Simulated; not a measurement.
# Phonons of TlSe (Pm-3m) against volume, part 2 of 2

Aim: how the phonons of TlSe (Pm-3m) shift with volume, and the thermal expansion that follows.

DFT PBEsol, scalar-relativistic, plane waves, PAW; PAW set soft_1.

So far, highest frequency on the path or at a solved wavevector (cm⁻¹): step 2 (the dispersion) 114; step 4 (phonons at the other volume, volume ratio 0.97) 123.

### 5. Relaxing at another volume, volume ratio 1.03

The volume is scaled by 1.03 and held; symmetry leaves nothing to relax, so this is a single point. The modes can then be followed against volume.

Input file input.yaml:

```yaml
crystal:
  lattice:
    - [3.6880271827, 0.0, 0.0]
    - [0.0, 3.6880271827, 0.0]
    - [0.0, 0.0, 3.6880271827]
  atoms:
    - { symbol: Tl, position: [0.5, 0.5, 0.5] }
    - { symbol: Se, position: [0.0, 0.0, 0.0] }
kpoints:
  mp_grid: { grid: [12, 12, 12] }
hamiltonian:
  xc: pbesol
  pseudopotentials: { kind: paw, paw: { folder: soft_1 }, xc_functional: pbe }
scf:
  occupations: { method: methfessel_paxton, width: 0.2 }
output:
  forces: true
  stress: true
  eigenvalues: true
```

On the command line:

```console
dft run input.yaml --threads 4 --pin off --max-ram 10240MiB --backend cpu --events-out ev --progress --plain --runs-dir out
```

Numbers of over 12 decimals in the logs are rounded to 6 here.

Output:

```text
[...]
Crystal: 2 atoms, lattice volume = 50.163 Å³
Basis set: ecut = 420 eV, 949 PW (Γ), exchange–correlation on 50×50×50 points (8 copies of the dense FFT grid, shifted against one another)
Bands: 19, of which v1, the nominal top of the filled ones, is band 15 counted from 1 (14 counted from 0)
Symmetry: 48 space group operations
[...]
k-points: 84 of 1728
[...]
--- Band table (eV; the first three rows and the last of 84) ---
  k-point 0: bands = [... 11 lower, 4.7898, 8.1897, 8.1897, 8.1897, 15.4553, 15.4553, 17.9435, 17.9435]
  k-point 1: bands = [... 11 lower, 4.5937, 8.2528, 8.2528, 8.2668, 15.4917, 15.5752, 17.6461, 17.7044]
  k-point 2: bands = [... 11 lower, 4.0919, 8.4331, 8.4331, 8.4870, 15.2650, 15.5981, 17.0822, 17.0822]
  k-point 83: bands = [... 11 lower, 6.5024, 7.3327, 7.3327, 7.3327, 10.1920, 10.1920, 10.1920, 24.7483]
[key lines of the parts left out:]
SCF converged after 8 iterations
Free energy (F): -16722.063452 eV
Fermi energy:    9.307815 eV
P = ⅓ Tr σ = -1.3606 GPa (-13.606 kbar)
```

It took 1.8 s on 4 threads of Arm Neoverse V1, shared host; peak memory 0.38 GiB.

Numbers from this step:

```yaml
pressure: -1.361 GPa
volume_per_atom: 25.08 Å³
```

The run ends at a pressure of -1.36 GPa.

### 6. Phonons at the other volume, volume ratio 1.03

The phonons are repeated at this volume on the same k and q meshes.

input.yaml, as its differences from that of step 5:

```diff
@@ -16,4 +16,11 @@
 output:
-  forces: true
-  stress: true
   eigenvalues: true
+phonons:
+  method: dfpt
+  qmesh: [4, 4, 4]
+  temperatures: { t_max: 1000, t_step: 50 }
+  qpath:
+    path:
+      - [[0.0, 0.0, 0.0], [0.0, 0.5, 0.0], [0.5, 0.5, 0.0], [0.0, 0.0, 0.0], [0.5, 0.5, 0.5], [0.0, 0.5, 0.0]]
+      - [[0.5, 0.5, 0.5], [0.5, 0.5, 0.0]]
+    npoints: 10
```

Output:

```text
[...]
Crystal: 2 atoms, lattice volume = 50.163 Å³
Basis set: ecut = 420 eV, 949 PW (Γ), exchange–correlation on 50×50×50 points (8 copies of the dense FFT grid, shifted against one another)
Bands: 19, of which v1, the nominal top of the filled ones, is band 15 counted from 1 (14 counted from 0)
Symmetry: 48 space group operations
k-points: 84 of 1728
[...]
k-point 83: bands = [... 11 lower, 6.5023, 7.3328, 7.3328, 7.3328, 10.1920, 10.1920, 10.1920, 24.7484]
[...]
ASR residual: 1.837e-5 → 0.000e0 eV/Å²; symmetrization residual: 1.566e-5 eV/Å²
  ASR residual per site (eV/Å²): 4.58e-6 1.84e-5
  Γ frequencies (cm⁻¹): 0.00 0.00 0.00 37.75 37.75 37.75
--- Phonons (arbitrary-q DFPT): 10 irreducible q on the 4×4×4 mesh ---
[...]
interpolated dispersion: 62 rows × 6 modes
[...]
[key lines of the parts left out:]
SCF converged after 11 iterations
Free energy (F): -16722.063452 eV
Fermi energy:    9.307827 eV
```

It took 7.9 min on 4 threads; peak memory 2.3 GiB.

Numbers from this step:

```yaml
sum_rule_residual_before_enforcement: 1.84e-5 eV/Å²
lowest_frequency_on_the_path: -95.28 cm⁻¹
highest_frequency_on_the_path_or_at_a_solved_wavevector: 105.4 cm⁻¹
highest_optical_mode_at_the_zone_centre_no_lo_to_term: 37.75 cm⁻¹
lowest_optical_zone_centre_mode: 37.75 cm⁻¹
lowest_mode_on_the_q_mesh_acoustic_modes_at_gamma_apart: -95.28 cm⁻¹
```

The highest optical mode at the zone centre (no LO-TO term) is 37.8 cm⁻¹, -10.3 cm⁻¹ against the base run.

### 7. Grüneisen parameters

The Grüneisen parameter of a mode is minus the logarithmic change of its frequency with volume, −d ln ω / d ln V; weighted by heat capacity it gives the expansion.

This step gave:

| Quantity | Value |
| --- | --- |
| bulk modulus | 50.4 GPa |

The phonon branches at the labelled points (cm⁻¹):

```csv
point,branch 1,branch 2,branch 3,branch 4,branch 5,branch 6
Γ,0,0,0,48,48,48
halfway,-26,-26,27,27,54,76
X,-8,-8,31,31,76,82
halfway,-69,26,40,60,83,94
M,-95,19,52,52,114,114
halfway,-64,26,38,56,67,88
Γ,0,0,0,48,48,48
halfway,44,44,45,61,80,80
R,63,63,63,87,87,87
halfway,40,51,55,67,73,96
X,-8,-8,31,31,76,82
jump to R,63,63,63,87,87,87
halfway,49,56,56,63,102,102
M,-95,19,52,52,114,114
```

The same for volume x 0.97:

| point | branch 1 | branch 2 | branch 3 | branch 4 | branch 5 | branch 6 |
| --- | --- | --- | --- | --- | --- | --- |
| Γ | 0 | 0 | 0 | 58 | 58 | 58 |
| X | 19 | 19 | 35 | 35 | 81 | 91 |
| M | -94 | 23 | 54 | 54 | 123 | 123 |
| Γ | 0 | 0 | 0 | 58 | 58 | 58 |
| R | 67 | 67 | 67 | 96 | 96 | 96 |
| X | 19 | 19 | 35 | 35 | 81 | 91 |
| R | 67 | 67 | 67 | 96 | 96 | 96 |
| M | -94 | 23 | 54 | 54 | 123 | 123 |

The same for volume x 1.03:

| point | branch 1 | branch 2 | branch 3 | branch 4 | branch 5 | branch 6 |
| --- | --- | --- | --- | --- | --- | --- |
| Γ | 0 | 0 | 0 | 38 | 38 | 38 |
| X | -20 | -20 | 26 | 26 | 70 | 72 |
| M | -95 | 14 | 49 | 49 | 105 | 105 |
| Γ | 0 | 0 | 0 | 38 | 38 | 38 |
| R | 58 | 58 | 58 | 79 | 79 | 79 |
| X | -20 | -20 | 26 | 26 | 70 | 72 |
| R | 58 | 58 | 58 | 79 | 79 | 79 |
| M | -95 | 14 | 49 | 49 | 105 | 105 |

The first set of phonon branches as a text plot (rows in cm⁻¹):

```
    119 |
    110 |            *****                                    ***
    101 |           **   **                        **       **
     91 |          **     ****           **********  **   **
     82 |    ******        ** *         *  *      **   *** *
     73 |   *  *****                   * **        ** ****  *
     64 |  * **              * *        *    *****  **    *  *
     55 | * *      ************ *   **** ****    *****     ******
     46 |*        * ***  ****  ***** ** ***        * *       *
     37 | **      **         ** *   *  *            ****      *
     28 | * *********     *******   ****              ****     *
     19 |        *   *****      ** ****               *         *
      9 |*                       * *                    *
      0 |*                        *
     -9 | *    **                *                     ***
    -18 |  *     *              *
    -27 |   ***
    -36 |                      *
    -45 |         *
    -54 |          *          *                               *
    -63 |                    *
    -73 |                  **                                  *
    -82 |           **    *
    -91 |             ****                                      *
         Γ      X      M          Γ            R        X|R     M
```

### 8. What came out

```yaml
bulk_modulus: 50.4 GPa
```

**Reading.** No expansion is given, because modes are imaginary at one volume or more. The highest optical mode at Γ goes from 58 to 38 cm⁻¹ as the cell grows, a Grüneisen parameter of 7.14. Branches are matched by rank, so values near crossings are rough. With no gap, or one that is small against the smearing, the frequencies hang on the k mesh and the smearing, most of all near Kohn anomalies. The phonon runs are without spin polarisation, although the cell has an odd electron count. Spin-orbit coupling is left out, which can matter for the heavy elements here. The PAW files were made for PBE and serve the other functionals too. A phonon run warned that its eigensolver left some bands unconverged in a pass.

[Logs are printed without paths, hosts, clocks, repeated set-up lines and the standing remarks that a program may print on its own settings, such as how far it seeks lower states.]

[Hosts, paths, dates, database ids (printed as entryN), source tags and the programs' standing remarks are cut or masked in the printed files.]
